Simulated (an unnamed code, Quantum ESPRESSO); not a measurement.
# MoS2 sheet: optical absorption, part 4 of 4

Wanted: the polarisability per area and the absorbance of a MoS2 sheet. The cell is first relaxed with the unnamed code.

Quantum ESPRESSO 7.5; DFT, PBE, plane waves with norm-conserving potentials (PseudoDojo), scalar-relativistic, independent-particle optical response without local fields and without the non-local commutator.

So far. Step 3 (Ground state): There is a gap, 1.84 eV on this mesh (points off the mesh can give less), so no carriers' term is needed.

## Step 5: Bands on the whole mesh, 20×20×1

At the fixed density, many empty bands are solved on the mesh of the response, since the spectrum sums over them.

This step: DFT, PBE, plane waves with norm-conserving potentials (PseudoDojo), scalar-relativistic, bands at fixed density (Quantum ESPRESSO 7.5).

File nscf.in:

```
&control
  calculation = 'nscf'
  prefix = 'x'
  outdir = './tmp'
  pseudo_dir = './'
/
&system
  ibrav = 0
  nat = 3
  ntyp = 2
  ecutwfc = 70
  occupations = 'fixed'
  nbnd = 42
  nosym = .true.
  noinv = .true.
/
&electrons
  conv_thr = 1e-09
  electron_maxstep = 100
  diago_full_acc = .true.
/
ATOMIC_SPECIES
  Mo 1.0 Mo.upf
  S 1.0 S.upf
CELL_PARAMETERS angstrom
  3.184678895285 0.000000000029 0.000000000000
  -1.592339447668 2.758012826198 0.000000000000
  0.000000000000 0.000000000000 19.130296000000
ATOMIC_POSITIONS crystal
  Mo 1.000000000000 0.000000000000 0.500000000000
  S 0.666666666667 0.333333333333 0.418312269500
  S 0.666666666667 0.333333333333 0.581687730500
K_POINTS automatic
  20 20 1 0 0 0
```

On the command line:

```
mpirun -n 4 pw.x -nk 4 -in nscf.in
```

Log:

```text
[banner, memory and clock lines left out]

     Atomic positions and unit cell read from directory:

     G-vector sticks info

     bravais-lattice index     =            0
     lattice parameter (alat)  =       6.0182  a.u.
     unit-cell volume          =    1133.9143 (a.u.)^3
     number of atoms/cell      =            3
     number of atomic types    =            2
     number of electrons       =        26.00
     number of Kohn-Sham states=           42
     kinetic-energy cutoff     =      70.0000  Ry
     charge density cutoff     =     280.0000  Ry
     Exchange-correlation= PBE
                           (   1   4   3   4   0   0   0)

     celldm(1)=   6.018171  celldm(2)=   0.000000  celldm(3)=   0.000000
     celldm(4)=   0.000000  celldm(5)=   0.000000  celldm(6)=   0.000000

     crystal axes: (cart. coord. in units of alat)
               a(1) = (   1.000000   0.000000   0.000000 )
               a(2) = (  -0.500000   0.866025   0.000000 )
               a(3) = (   0.000000   0.000000   6.006978 )

     reciprocal axes: (cart. coord. in units 2 pi/alat)
               b(1) = (  1.000000  0.577350 -0.000000 )
               b(2) = ( -0.000000  1.154701  0.000000 )
               b(3) = (  0.000000 -0.000000  0.166473 )

     ./Mo.upf
     Pseudo is Norm-conserving + core correction, Zval = 14.0
     Generated using ONCVPSP code by D. R. Hamann
     Using radial grid of 1640 points,  6 beta functions with:
                l(1) =   0
                l(2) =   0
                l(3) =   1
                l(4) =   1
                l(5) =   2
                l(6) =   2

     ./S.upf
     Pseudo is Norm-conserving + core correction, Zval =  6.0
     Generated using ONCVPSP code by D. R. Hamann
     Using radial grid of 1146 points,  6 beta functions with:
                l(1) =   0
                l(2) =   0
                l(3) =   1
                l(4) =   1
                l(5) =   2
                l(6) =   2

     atomic species   valence    mass     pseudopotential
     Mo               14.00     1.00000     Mo( 1.00)
     S                 6.00     1.00000     S ( 1.00)

     No symmetry found

   Cartesian axes

     site n.     atom                  positions (alat units)
         1        Mo     tau(   1) = (   1.0000000   0.0000000   3.0034890  )
         2        S      tau(   2) = (   0.5000000   0.2886751   2.5127926  )
         3        S      tau(   3) = (   0.5000000   0.2886751   3.4941854  )

     number of k points=   400

     Number of k-points >= 100: set verbosity='high' to print them.

     Dense  grid:    89419 G-vectors     FFT dimensions: (  36,  36, 200)

     The potential is recalculated from file :

     Starting wfcs are   18 randomized atomic wfcs +   24 random wfcs

     Band Structure Calculation
     Davidson diagonalization with overlap
     c_bands:  1 eigenvalues not converged
     c_bands:  1 eigenvalues not converged

     ethr =  3.85E-12,  avg # of iterations = 58.3

     End of band structure calculation

     Number of k-points >= 100: set verbosity='high' to print the bands.

     highest occupied, lowest unoccupied level (ev):    -0.7484    0.9441

     XML data file, pseudopotentials, collected wavefunctions

[... left out ...]
nverged
     c_bands:  1 eigenvalues not converged

     ethr =  3.85E-12,  avg # of iterations = 58.3

     End of band structure calculation

     Number of k-points >= 100: set verbosity='high' to print the bands.

     highest occupied, lowest unoccupied level (ev):    -0.7484    0.9441

     XML data file, pseudopotentials, collected wavefunctions

```

Hardware: 4 MPI ranks of Arm Neoverse V1, shared host.

## Step 6: Dielectric function

The spectrum is a sum over vertical transitions between filled and empty bands at the fixed density, so many empty bands are needed.

This step: DFT, PBE, plane waves with norm-conserving potentials (PseudoDojo), scalar-relativistic, independent-particle optical response without local fields and without the non-local commutator (Quantum ESPRESSO 7.5).

File epsilon.in:

```
&inputpp
  prefix = 'x'
  outdir = './tmp'
  calculation = 'eps'
/
&energy_grid
  smeartype = 'gauss'
  intersmear = 0.4
  wmin = 0.0
  wmax = 15
  nw = 500
/
```

On the command line:

```
mpirun -n 4 epsilon.x -nk 4 -in epsilon.in
```

Log:

```text
[banner, memory and clock lines left out]

     Broadcasting variables...

     IMPORTANT: XC functional enforced from input :
     Exchange-correlation= PBE
                           (   1   4   3   4   0   0   0)
     Any further DFT definition will be discarded

     G-vector sticks info

     Fermi energy [eV] is: -0.74837
     The system is a dielectric...
     metallic system: redefining wmin =     0.000000

     Performing eps calculation...

     xx,yy,zz plasmon frequences [eV] are:    11.552895407   11.552895407   11.861344909
```

Hardware: 4 MPI ranks.

This step gave:

```
static polarisability along x : 8.263 Å
strongest absorbance peak     : 2.849 eV
peak absorbance               : 21.18 %
```

Values under the direct gap are tails of Lorentzian lines. The absorbance of the free sheet, E ∥ x or y by photon energy; read off at these points:

| photon energy (eV) | absorbance of the free sheet, E ∥ x or y (%) |
| --- | --- |
| 0.00 | 0 |
| 0.50 | 0.0560 |
| 1.00 | 0.297 |
| 1.50 | 1.43 |
| 2.00 | 5.44 |
| 2.50 | 13.2 |
| 2.86 | 21.2 |
| 3.00 | 19.2 |
| 3.50 | 16.5 |
| 4.00 | 16.1 |
| 4.33 | 18.4 |
| 4.50 | 17.2 |
| 5.00 | 16.4 |
| 5.50 | 14.7 |
| 6.00 | 15.6 |
| 6.50 | 12.8 |
| 7.00 | 10.8 |
| 7.50 | 9.84 |
| 8.00 | 7.05 |
| 8.50 | 6.57 |
| 9.00 | 9.36 |
| 9.50 | 10.9 |
| 10.00 | 12.7 |
| 10.50 | 17.2 |
| 10.73 | 18.6 |
| 11.00 | 17.2 |
| 11.50 | 15.0 |
| 12.00 | 15.4 |
| 12.50 | 13.3 |
| 13.00 | 12.0 |
| 13.50 | 12.3 |
| 14.00 | 11.1 |
| 14.50 | 10.0 |
| 15.00 | 10.0 |

Values under the direct gap are tails of Lorentzian lines. Im polarisability per area, E ∥ x or y against photon energy; read off at these points:

| photon energy (eV) | Im polarisability per area, E ∥ x or y (Å) |
| --- | --- |
| 0.00 | 0 |
| 0.50 | 0.176 |
| 1.00 | 0.467 |
| 1.50 | 1.52 |
| 2.00 | 4.54 |
| 2.50 | 9.72 |
| 2.83 | 15.2 |
| 3.00 | 12.6 |
| 3.50 | 8.95 |
| 4.00 | 7.62 |
| 4.50 | 7.32 |
| 5.00 | 6.21 |
| 5.50 | 4.94 |
| 6.00 | 4.88 |
| 6.50 | 3.58 |
| 7.00 | 2.72 |
| 7.50 | 2.30 |
| 8.00 | 1.49 |
| 8.50 | 1.30 |
| 9.00 | 1.81 |
| 9.50 | 2.02 |
| 10.00 | 2.30 |
| 10.50 | 3.15 |
| 10.73 | 3.38 |
| 11.00 | 2.99 |
| 11.50 | 2.44 |
| 12.00 | 2.41 |
| 12.50 | 1.95 |
| 13.00 | 1.66 |
| 13.50 | 1.65 |
| 14.00 | 1.41 |
| 14.50 | 1.22 |
| 15.00 | 1.18 |

The Re polarisability per area, E ∥ x or y by photon energy:

| photon energy (eV) | Re polarisability per area, E ∥ x or y (Å) |
| --- | --- |
| 0.0 | 8.26 |
| 0.5 | 8.47 |
| 1.0 | 9.19 |
| 1.5 | 10.9 |
| 2.0 | 11.4 |
| 2.5 | 13.1 |
| 3.0 | 1.80 |
| 3.5 | 2.09 |
| 4.0 | 0.910 |
| 4.5 | -0.611 |
| 5.0 | -0.791 |
| 5.5 | -1.13 |
| 6.0 | -1.62 |
| 6.5 | -2.40 |
| 7.0 | -1.89 |
| 7.5 | -1.53 |
| 8.0 | -1.25 |
| 8.5 | -0.340 |
| 9.0 | 0.122 |
| 9.5 | 0.188 |
| 10.0 | 0.535 |
| 10.5 | -0.0686 |
| 11.0 | -1.13 |
| 11.5 | -1.29 |
| 12.0 | -1.24 |
| 12.5 | -1.40 |
| 13.0 | -1.36 |
| 13.5 | -1.34 |
| 14.0 | -1.49 |
| 14.5 | -1.43 |
| 15.0 | -1.36 |

The most distinct maxima of the absorbance of the free sheet, E ∥ x or y lie at 2.86, 4.33 and 10.73 eV, the highest at 2.86 eV. 

## Step 7: What came out

```yaml
static_polarisability_along_x: 8.26 Å
strongest_absorbance_peak: 2.85 eV
peak_absorbance: 21.2 %
```

**Reading.** At this level (PBE, independent particles) the MoS2 sheet has a static in-plane polarisability of 8.26 Å and absorbs 7.5 % of green light at normal incidence. In the base run the highest peak of the absorbance is 21.2 % of normally incident light, at 2.85 eV (E ∥ x, up to 15 eV). Excitons and phonon-assisted transitions are missing, and so are local fields; PBE gaps are as a rule too small, which pulls the onset down and the polarisability up. epsilon.x leaves out the commutator of the non-local potential, so its intensities are off, as a rule too high. The sum runs over mesh points, so small or evenly spaced maxima can still be ripples of the mesh. In the base run the cell is 19.1 Å high, and the in-plane polarisability is (ε − 1) times that height over 4π; a run in another cell uses its own height. The mesh misses the corner K of the hexagonal zone, so gaps read from it can be too wide where band edges lie there.

[Machine, clock, banner and «Message from routine» lines are left out of the logs.]

[Logs are printed without paths, hosts, clocks, repeated set-up lines and the standing remarks that a program may print on its own settings, such as how far it seeks lower states.]

[Hosts, paths, dates, database ids (printed as entryN), source tags and the programs' standing remarks are cut or masked in the printed files.]
